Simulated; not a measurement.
# KF (Carobbiite): band edges against volume, part 2 of 4

Wanted: the band edges of KF (Carobbiite) over a range of volumes. The cell was relaxed beforehand at this level; its volume lies 4.4 % over that of the starting entry.

DFT PBE, scalar-relativistic, plane waves, PAW.

So far, gap on the ground-state mesh (eV): step 2 (tighter thresholds) 5.96; step 3 (another volume, V/V0 1.06) 5.68.

### Step 4. Bands over the whole zone, V/V0 1.06

Transport needs the bands over the whole zone. They are solved at fixed density on 16×16×16 points, with empty bands.

Contents of input.yaml:

```yaml
crystal:
  lattice:
    - [0.0, 2.763535973, 2.763535973]
    - [2.763535973, 0.0, 2.763535973]
    - [2.763535973, 2.763535973, 0.0]
  atoms:
    - { symbol: K, position: [0.0, 0.0, 0.0] }
    - { symbol: F, position: [0.5, 0.5, 0.5] }
kpoints:
  mp_grid: { grid: [8, 8, 8] }
  band_path:
    path:
      - [[0.0, 0.0, 0.0], [0.5, 0.0, 0.5], [0.625, 0.25, 0.625]]
      - [[0.375, 0.375, 0.75], [0.0, 0.0, 0.0], [0.5, 0.5, 0.5], [0.5, 0.25, 0.75], [0.5, 0.0, 0.5]]
    npoints: 8
hamiltonian:
  xc: pbe
scf:
  occupations: { method: gaussian, width: 0.01 }
  n_extra_bands: 8
output:
  eigenvalues: true
  boltztrap: { nscf_kmesh: [16, 16, 16] }
checkpoint:
  read: start.run
  write: ck
  compress: false
  write_wavefunctions: false
  write_every: 100000
```

Command:

```bash
> dft run input.yaml --threads 4 --pin off --max-ram 8192MiB --backend cpu --events-out ev --progress --plain --runs-dir out
```

Numbers of over 12 decimals in the logs are rounded to 6 here.

The program printed:

```text
Warning: checkpoint.read: basis.xc_grid differs: saved 2, current 1 (points along each axis for each point of the dense box; where the key is left out runs that use forces, runs that use the stress, dielectric runs by a finite field, finite-displacement phonons, runs of phonons.displacement_patterns under a GGA or a meta-GGA, phonons by method: dfpt, dielectric runs by the response, runs on support functions, runs on [...]
[...]
Crystal: 2 atoms, lattice volume = 42.211 Å³
Basis set: ecut = 420 eV, 869 PW (Γ)
Bands: 16, of which v1, the nominal top of the filled ones, is band 8 counted from 1 (7 counted from 0)
Symmetry: 48 space group operations
[...]
k-points: 29 of 512
[...]
SCF iter   3: F=-2348.791608 eV  HF=-2348.791608 eV  |F-HF|=7.39e-10  |Δ(HF+E_count)|=   4.00e-9  Δρ=1.02e-6  dr2=1.20e-10  ethr=9.99e-11  ⟨swp⟩=1.0  Hψ=1194  notcnv=0
SCF 1 converged in 3 iterations: F = -2348.791608 eV  dr2 = 1.20e-10
[...]
NSCF: frozen V_eff on 50 k-points
[...]
SCF converged after 3 iterations
Free energy (F): -2348.791608 eV
[...]
Internal energy: -2348.791608 eV  (E = F + TS)
E sigma→0 (E₀):  -2348.791608 eV
Fermi energy:    3.645145 eV
[...]
--- Band table (eV; the first three rows and the last of 29) ---
  k-point 0: bands = [... 4 lower, -8.9280, 0.8052, 0.8052, 0.8052, 6.4850, 11.1863, 11.1863, 11.1863, ... 4 higher]
  k-point 1: bands = [... 4 lower, -8.9326, 0.6850, 0.7643, 0.7643, 6.8808, 10.9454, 11.3709, 11.3709, ... 4 higher]
  k-point 2: bands = [... 4 lower, -8.9435, 0.4285, 0.6669, 0.6669, 7.8881, 10.5753, 11.8201, 11.8201, ... 4 higher]
  k-point 28: bands = [... 4 lower, -9.0013, 0.4709, 0.6230, 0.6230, 10.1881, 10.1881, 11.4393, 13.4100, ... 4 higher]
```

Elapsed: 1.4 s, on 4 threads of Arm Neoverse V1, shared host; peak memory 0.28 GiB; 4.5 s of CPU time.

Numbers from this step:

```
free energy : -2348.7916 eV
```

The electronic bands at the labelled points (eV, zero at the Fermi level of the run; v1 is the highest filled band, c1 the lowest empty one):

| point | v3 | v2 | v1 | c1 | c2 |
| --- | --- | --- | --- | --- | --- |
| Γ | -2.84 | -2.84 | -2.84 | 2.84 | 7.54 |
| halfway | -3.26 | -2.89 | -2.89 | 4.53 | 6.16 |
| X | -3.08 | -2.91 | -2.91 | 5.27 | 6.92 |
| halfway | -3.08 | -2.98 | -2.94 | 5.45 | 7.13 |
| U | -3.14 | -3.06 | -3.01 | 5.87 | 7.35 |
| jump to K | -3.14 | -3.06 | -3.01 | 5.87 | 7.35 |
| halfway | -3.30 | -3.05 | -2.92 | 4.76 | 6.70 |
| Γ | -2.84 | -2.84 | -2.84 | 2.84 | 7.54 |
| halfway | -3.22 | -2.98 | -2.98 | 4.24 | 6.93 |
| L | -3.52 | -3.11 | -3.11 | 5.81 | 7.04 |
| halfway | -3.34 | -3.07 | -3.07 | 6.16 | 6.75 |
| W | -3.17 | -3.02 | -3.02 | 6.54 | 6.54 |
| halfway | -3.07 | -3.04 | -2.95 | 5.63 | 7.31 |
| X | -3.08 | -2.91 | -2.91 | 5.27 | 6.92 |

The electronic bands as a text plot (rows in eV, shown from -3.5 to 5.8 only):

```
    5.6 |       +++    +++    ++                +            ++
    5.2 |       ++ ++++                        +               ++
    4.8 |                       +            ++
    4.4 |     ++                            +
    4.0 |    +                   ++
    3.7 |                                  +
    3.3 |  ++                      ++    ++
    2.9 |++                          ++++
    2.5 |
    2.1 |
    1.7 |
    1.3 |
    0.9 |
    0.5 |
    0.2 |
   -0.2 |
   -0.6 |
   -1.0 |
   -1.4 |
   -1.8 |
   -2.2 |
   -2.6 |
   -2.9 |********************************************************
   -3.3 |    ******       *********         ****************
         Γ           X  U|K            Γ         L        W     X
```

The path shows a direct gap of 5.68 eV (valence top at Γ, conduction bottom at Γ).

### Step 5. Curvature at the band edges, V/V0 1.06

The curvature is taken from levels at small steps around each extremum, in 13 directions and at two step lengths.

input.yaml, the sections that differ from step 4:

```yaml
kpoints:
  mp_grid: { grid: [8, 8, 8] }
output:
  eigenvalues: true
  eigenstates:
    kpoints:
      - [0.0, 0.0, 0.0]
      - [0.0, 0.003518643, 0.003518643]
      - [0.003518643, 0.0, 0.003518643]
      - [0.003518643, 0.003518643, 0.0]
      - [0.002488057, 0.002488057, 0.004976113]
      - [-0.002488057, 0.002488057, 0.0]
      - [0.002488057, 0.004976113, 0.002488057]
      - [-0.002488057, 0.0, 0.002488057]
      [... 98 more points cut here ...]
# crystal, hamiltonian, scf, checkpoint: as in step 4
```

The program printed:

```text
[...]
Crystal: 2 atoms, lattice volume = 42.211 Å³
Basis set: ecut = 420 eV, 869 PW (Γ)
Bands: 16, of which v1, the nominal top of the filled ones, is band 8 counted from 1 (7 counted from 0)
Symmetry: 48 space group operations
[...]
k-points: 29 of 512
[...]
SCF iter   3: F=-2348.791608 eV  HF=-2348.791608 eV  |F-HF|=7.39e-10  |Δ(HF+E_count)|=   4.00e-9  Δρ=1.02e-6  dr2=1.20e-10  ethr=9.99e-11  ⟨swp⟩=1.0  Hψ=1194  notcnv=0
SCF 1 converged in 3 iterations: F = -2348.791608 eV  dr2 = 1.20e-10
[...]
SCF converged after 3 iterations
Free energy (F): -2348.791608 eV
[...]
Internal energy: -2348.791608 eV  (E = F + TS)
E sigma→0 (E₀):  -2348.791608 eV
Fermi energy:    3.645145 eV
[...]
--- Band table (eV; the first three rows and the last of 29) ---
  k-point 0: bands = [... 4 lower, -8.9280, 0.8052, 0.8052, 0.8052, 6.4850, 11.1863, 11.1863, 11.1863, ... 4 higher]
  k-point 1: bands = [... 4 lower, -8.9326, 0.6850, 0.7643, 0.7643, 6.8808, 10.9454, 11.3709, 11.3709, ... 4 higher]
  k-point 2: bands = [... 4 lower, -8.9435, 0.4285, 0.6669, 0.6669, 7.8881, 10.5753, 11.8201, 11.8201, ... 4 higher]
  k-point 28: bands = [... 4 lower, -9.0013, 0.4709, 0.6230, 0.6230, 10.1881, 10.1881, 11.4393, 13.4100, ... 4 higher]
```

It took 1.1 s on 4 threads; peak memory 0.27 GiB.

This step gave:

```
gap                             : 5.680 eV
least direct gap at the extrema : 5.680 eV
```

Principal masses from central differences at 0.008 and 0.03 1/Å; none where several bands meet, where no mass tensor could be fitted or where the gap at the point is too small for a parabola. Band extrema:

| band | point | k1 | k2 | k3 | valleys in the zone | degeneracy | E - E_VBM (eV) | direct gap there (eV) | m1 (m_e) | m2 (m_e) | m3 (m_e) | DOS mass of one valley (m_e) | conductivity mass (m_e) | non-parabolicity (1/eV) |
| --- | --- | --- | --- | --- | --- | --- | --- | --- | --- | --- | --- | --- | --- | --- |
| conduction | Γ | 0 | 0 | 0 | 1 | 1 | 5.68 | 5.68 | 0.558 | 0.558 | 0.558 | 0.558 | 0.558 | - |
| valence | Γ | 0 | 0 | 0 | 1 | 3 | 0 | 5.68 | - | - | - | - | - | - |

Cartesian directions of the cell. Directional masses, by row:

| band | point | branch from the edge | offset from the edge (eV) | m along 100 (m_e) | m along 010 (m_e) | m along 001 (m_e) | m along 110 (m_e) | m along 101 (m_e) | m along 011 (m_e) | m along 111 (m_e) |
| --- | --- | --- | --- | --- | --- | --- | --- | --- | --- | --- |
| conduction | Γ | 1 | 0 | 0.558 | 0.558 | 0.558 | 0.558 | 0.558 | 0.558 | 0.558 |
| valence | Γ | 1 | 0 | 14.9 | 14.9 | 14.9 | 14.8 | 14.8 | 14.8 | 5.3 |
| valence | Γ | 2 | 0 | 14.9 | 14.9 | 14.9 | 4.02 | 4.02 | 4.02 | 5.3 |
| valence | Γ | 3 | 0 | 1.23 | 1.23 | 1.23 | 1.58 | 1.58 | 1.58 | 1.74 |

Band alignment, in eV, zero at the valence-band maximum:

|  | energy (eV) |
| --- | --- |
| conduction Γ | 5.68 |
| valence Γ | 0.00 |
| valence Γ | 0.00 |
| valence Γ | 0.00 |

At V/V0 = 1.06 the gap is 5.68 eV, from Γ to Γ.

### Step 6. Another volume, V/V0 1.03

The next volume of the series.

The cell differs from the one that the last finished run ended in (a 3.908 → 3.871 Å, b 3.908 → 3.871 Å, c 3.908 → 3.871 Å).

Contents of input.yaml:

```yaml
crystal:
  lattice:
    - [0.0, 2.7372149835, 2.7372149835]
    - [2.7372149835, 0.0, 2.7372149835]
    - [2.7372149835, 2.7372149835, 0.0]
  atoms:
    - { symbol: K, position: [0.0, 0.0, 0.0] }
    - { symbol: F, position: [0.5, 0.5, 0.5] }
kpoints:
  mp_grid: { grid: [8, 8, 8] }
hamiltonian:
  xc: pbe
scf:
  occupations: { method: gaussian, width: 0.02 }
output:
  forces: true
  stress: true
  eigenvalues: true
```

The program printed:

```text
[...]
Crystal: 2 atoms, lattice volume = 41.016 Å³
Basis set: ecut = 420 eV, 821 PW (Γ), exchange–correlation on 54×54×54 points (8 copies of the dense FFT grid, shifted against one another)
Bands: 12, of which v1, the nominal top of the filled ones, is band 8 counted from 1 (7 counted from 0)
Symmetry: 48 space group operations
[...]
k-points: 29 of 512
[...]
--- Band table (eV; the first three rows and the last of 29) ---
  k-point 0: bands = [... 4 lower, -8.6481, 0.9821, 0.9821, 0.9821, 6.7983, 11.4487, 11.4487, 11.4487]
  k-point 1: bands = [... 4 lower, -8.6529, 0.8563, 0.9378, 0.9378, 7.2041, 11.2066, 11.6391, 11.6391]
  k-point 2: bands = [... 4 lower, -8.6644, 0.5889, 0.8333, 0.8333, 8.2316, 10.8445, 12.1040, 12.1040]
  k-point 28: bands = [... 4 lower, -8.7254, 0.6294, 0.8037, 0.8037, 10.4668, 10.4668, 11.7721, 13.7980]
[key lines of the parts left out:]
SCF converged after 7 iterations
Free energy (F): -2348.799964 eV
Fermi energy:    3.890251 eV
P = ⅓ Tr σ = -0.7964 GPa (-7.964 kbar)
```

Run time: 0.44 s. Hardware: 4 threads; peak memory 0.28 GiB; 1.2 s of CPU time.

The run ends at a pressure of -0.80 GPa.

### Step 7. Bands over the whole zone, V/V0 1.03

input.yaml, the sections that differ from step 6:

```yaml
kpoints:
  mp_grid: { grid: [8, 8, 8] }
  band_path:
    path:
      - [[0.0, 0.0, 0.0], [0.5, 0.0, 0.5], [0.625, 0.25, 0.625]]
      - [[0.375, 0.375, 0.75], [0.0, 0.0, 0.0], [0.5, 0.5, 0.5], [0.5, 0.25, 0.75], [0.5, 0.0, 0.5]]
    npoints: 8
scf:
  occupations: { method: gaussian, width: 0.01 }
  n_extra_bands: 8
output:
  eigenvalues: true
  boltztrap: { nscf_kmesh: [16, 16, 16] }
checkpoint:
  read: start.run
  write: ck
  compress: false
  write_wavefunctions: false
  write_every: 100000
# crystal, hamiltonian: as in step 6
```

The program printed:

```text
[...]
Crystal: 2 atoms, lattice volume = 41.016 Å³
Basis set: ecut = 420 eV, 821 PW (Γ)
Bands: 16, of which v1, the nominal top of the filled ones, is band 8 counted from 1 (7 counted from 0)
Symmetry: 48 space group operations
[...]
k-points: 29 of 512
[...]
--- Band table (eV; the first three rows and the last of 29) ---
  k-point 0: bands = [... 4 lower, -8.6483, 0.9826, 0.9826, 0.9826, 6.7984, 11.4487, 11.4487, 11.4487, ... 4 higher]
  k-point 1: bands = [... 4 lower, -8.6531, 0.8567, 0.9383, 0.9383, 7.2043, 11.2066, 11.6391, 11.6391, ... 4 higher]
  k-point 2: bands = [... 4 lower, -8.6646, 0.5894, 0.8337, 0.8337, 8.2317, 10.8446, 12.1040, 12.1040, ... 4 higher]
  k-point 28: bands = [... 4 lower, -8.7256, 0.6299, 0.8041, 0.8041, 10.4669, 10.4669, 11.7720, 13.7980, ... 4 higher]
[key lines of the parts left out:]
SCF converged after 3 iterations
Free energy (F): -2348.800045 eV
Fermi energy:    3.890513 eV
```

It took 1.3 s on 4 threads; peak memory 0.28 GiB.

The electronic bands at the labelled points (eV, zero at the Fermi level of the run; v1 is the highest filled band, c1 the lowest empty one):

| point | v3 | v2 | v1 | c1 | c2 |
| --- | --- | --- | --- | --- | --- |
| Γ | -2.91 | -2.91 | -2.91 | 2.91 | 7.56 |
| halfway | -3.34 | -2.96 | -2.96 | 4.63 | 6.14 |
| X | -3.15 | -2.98 | -2.98 | 5.23 | 7.00 |
| halfway | -3.14 | -3.05 | -3.01 | 5.42 | 7.22 |
| U | -3.22 | -3.12 | -3.09 | 5.88 | 7.43 |
| jump to K | -3.22 | -3.12 | -3.09 | 5.88 | 7.43 |
| halfway | -3.39 | -3.14 | -2.99 | 4.87 | 6.72 |
| Γ | -2.91 | -2.91 | -2.91 | 2.91 | 7.56 |
| halfway | -3.30 | -3.06 | -3.06 | 4.34 | 6.95 |
| L | -3.62 | -3.20 | -3.20 | 5.86 | 7.17 |
| halfway | -3.43 | -3.15 | -3.14 | 6.20 | 6.83 |
| W | -3.26 | -3.09 | -3.09 | 6.58 | 6.58 |
| halfway | -3.13 | -3.12 | -3.02 | 5.61 | 7.40 |
| X | -3.15 | -2.98 | -2.98 | 5.23 | 7.00 |

The electronic bands as a text plot (rows in eV, shown from -3.6 to 5.8 only):

```
    5.6 |       +++    +++    ++               +             ++
    5.2 |       ++ ++++                                        ++
    4.8 |     ++                +            ++
    4.4 |                                   +
    4.0 |    +                   ++
    3.6 |  ++                      ++      +
    3.2 | +                          +   ++
    2.8 |+                            +++
    2.4 |
    2.0 |
    1.7 |
    1.3 |
    0.9 |
    0.5 |
    0.1 |
   -0.3 |
   -0.7 |
   -1.1 |
   -1.5 |
   -1.9 |
   -2.3 |
   -2.6 |
   -3.0 |********************************************************
   -3.4 |    ******        ********         ****************
         Γ           X  U|K            Γ         L        W     X
```

On this path the gap is direct, 5.82 eV, with the valence top at Γ and the conduction bottom at Γ.

### Step 8. Curvature at the band edges, V/V0 1.03

input.yaml, the sections that differ from step 7:

```yaml
kpoints:
  mp_grid: { grid: [8, 8, 8] }
output:
  eigenvalues: true
  eigenstates:
    kpoints:
      - [0.0, 0.0, 0.0]
      - [0.0, 0.00348513, 0.00348513]
      - [0.00348513, 0.0, 0.00348513]
      - [0.00348513, 0.00348513, 0.0]
      - [0.002464359, 0.002464359, 0.004928719]
      - [-0.002464359, 0.002464359, 0.0]
      - [0.002464359, 0.004928719, 0.002464359]
      - [-0.002464359, 0.0, 0.002464359]
      [... 98 more points cut here ...]
# crystal, hamiltonian, scf, checkpoint: as in step 7
```

The program printed:

```text
[...]
Crystal: 2 atoms, lattice volume = 41.016 Å³
Basis set: ecut = 420 eV, 821 PW (Γ)
Bands: 16, of which v1, the nominal top of the filled ones, is band 8 counted from 1 (7 counted from 0)
Symmetry: 48 space group operations
[...]
k-points: 29 of 512
[...]
--- Band table (eV; the first three rows and the last of 29) ---
  k-point 0: bands = [... 4 lower, -8.6483, 0.9826, 0.9826, 0.9826, 6.7984, 11.4487, 11.4487, 11.4487, ... 4 higher]
  k-point 1: bands = [... 4 lower, -8.6531, 0.8567, 0.9383, 0.9383, 7.2043, 11.2066, 11.6391, 11.6391, ... 4 higher]
  k-point 2: bands = [... 4 lower, -8.6646, 0.5894, 0.8337, 0.8337, 8.2317, 10.8446, 12.1040, 12.1040, ... 4 higher]
  k-point 28: bands = [... 4 lower, -8.7256, 0.6299, 0.8041, 0.8041, 10.4669, 10.4669, 11.7720, 13.7980, ... 4 higher]
[key lines of the parts left out:]
SCF converged after 3 iterations
Free energy (F): -2348.800045 eV
Fermi energy:    3.890513 eV
```

It took 1.1 s on 4 threads; peak memory 0.27 GiB.

Principal masses from central differences at 0.008 and 0.03 1/Å; none where several bands meet, where no mass tensor could be fitted or where the gap at the point is too small for a parabola. Band extrema:

| band | point | k1 | k2 | k3 | valleys in the zone | degeneracy | E - E_VBM (eV) | direct gap there (eV) | m1 (m_e) | m2 (m_e) | m3 (m_e) | DOS mass of one valley (m_e) | conductivity mass (m_e) | non-parabolicity (1/eV) |
| --- | --- | --- | --- | --- | --- | --- | --- | --- | --- | --- | --- | --- | --- | --- |
| conduction | Γ | 0 | 0 | 0 | 1 | 1 | 5.816 | 5.816 | 0.554 | 0.554 | 0.554 | 0.554 | 0.554 | - |
| valence | Γ | 0 | 0 | 0 | 1 | 3 | 0 | 5.816 | - | - | - | - | - | - |

At V/V0 = 1.03 the gap is 5.82 eV, from Γ to Γ, against 5.68 eV (Γ to Γ) at 1.06.

### Step 9. Another volume, V/V0 0.97

The next volume of the series.

The cell differs from the one that the last finished run ended in (a 3.871 → 3.794 Å, b 3.871 → 3.794 Å, c 3.871 → 3.794 Å).

Contents of input.yaml:

```yaml
crystal:
  lattice:
    - [0.0, 2.6829983886, 2.6829983886]
    - [2.6829983886, 0.0, 2.6829983886]
    - [2.6829983886, 2.6829983886, 0.0]
  atoms:
    - { symbol: K, position: [0.0, 0.0, 0.0] }
    - { symbol: F, position: [0.5, 0.5, 0.5] }
kpoints:
  mp_grid: { grid: [8, 8, 8] }
hamiltonian:
  xc: pbe
scf:
  occupations: { method: gaussian, width: 0.02 }
output:
  forces: true
  stress: true
  eigenvalues: true
```

The program printed:

```text
[...]
Crystal: 2 atoms, lattice volume = 38.627 Å³
Basis set: ecut = 420 eV, 749 PW (Γ), exchange–correlation on 54×54×54 points (8 copies of the dense FFT grid, shifted against one another)
Bands: 12, of which v1, the nominal top of the filled ones, is band 8 counted from 1 (7 counted from 0)
Symmetry: 48 space group operations
[...]
k-points: 29 of 512
[...]
--- Band table (eV; the first three rows and the last of 29) ---
  k-point 0: bands = [... 4 lower, -8.0422, 1.3751, 1.3751, 1.3751, 7.4918, 12.0156, 12.0156, 12.0156]
  k-point 1: bands = [... 4 lower, -8.0476, 1.2381, 1.3241, 1.3241, 7.9194, 11.7712, 12.2185, 12.2185]
  k-point 2: bands = [... 4 lower, -8.0603, 0.9472, 1.2031, 1.2031, 8.9885, 11.4286, 12.7181, 12.7181]
  k-point 28: bands = [... 4 lower, -8.1279, 0.9810, 1.2091, 1.2091, 11.0696, 11.0696, 12.4962, 14.6252]
[key lines of the parts left out:]
SCF converged after 7 iterations
Free energy (F): -2348.799546 eV
Fermi energy:    4.433475 eV
P = ⅓ Tr σ = 0.9501 GPa (9.501 kbar)
```

Wall time 0.43 s (4 threads); peak memory 0.27 GiB.

The run ends at a pressure of 0.95 GPa.

### Step 10. Band mesh and path, V/V0 0.97

input.yaml, the sections that differ from step 9:

```yaml
kpoints:
  mp_grid: { grid: [8, 8, 8] }
  band_path:
    path:
      - [[0.0, 0.0, 0.0], [0.5, 0.0, 0.5], [0.625, 0.25, 0.625]]
      - [[0.375, 0.375, 0.75], [0.0, 0.0, 0.0], [0.5, 0.5, 0.5], [0.5, 0.25, 0.75], [0.5, 0.0, 0.5]]
    npoints: 8
scf:
  occupations: { method: gaussian, width: 0.01 }
  n_extra_bands: 8
output:
  eigenvalues: true
  boltztrap: { nscf_kmesh: [16, 16, 16] }
checkpoint:
  read: start.run
  write: ck
  compress: false
  write_wavefunctions: false
  write_every: 100000
# crystal, hamiltonian: as in step 9
```

The program printed:

```text
[...]
Crystal: 2 atoms, lattice volume = 38.627 Å³
Basis set: ecut = 420 eV, 749 PW (Γ)
Bands: 16, of which v1, the nominal top of the filled ones, is band 8 counted from 1 (7 counted from 0)
Symmetry: 48 space group operations
[...]
k-points: 29 of 512
[...]
--- Band table (eV; the first three rows and the last of 29) ---
  k-point 0: bands = [... 4 lower, -8.0423, 1.3755, 1.3755, 1.3755, 7.4920, 12.0156, 12.0156, 12.0156, ... 4 higher]
  k-point 1: bands = [... 4 lower, -8.0477, 1.2386, 1.3246, 1.3246, 7.9196, 11.7712, 12.2185, 12.2185, ... 4 higher]
  k-point 2: bands = [... 4 lower, -8.0605, 0.9476, 1.2035, 1.2035, 8.9887, 11.4286, 12.7181, 12.7181, ... 4 higher]
  k-point 28: bands = [... 4 lower, -8.1280, 0.9815, 1.2095, 1.2095, 11.0697, 11.0697, 12.4962, 14.6252, ... 4 higher]
[key lines of the parts left out:]
SCF converged after 3 iterations
Free energy (F): -2348.799616 eV
Fermi energy:    4.433741 eV
```

It took 1.3 s on 4 threads; peak memory 0.28 GiB; 4.2 s of CPU time.

(Continued in part 3 of 4.)

[Launcher and loader lines and one remark on files are left out of these logs.]

[Logs are printed without paths, hosts, clocks, repeated set-up lines and the standing remarks that a program may print on its own settings, such as how far it seeks lower states.]

[Hosts, paths, dates, database ids (printed as entryN), source tags and the programs' standing remarks are cut or masked in the printed files.]
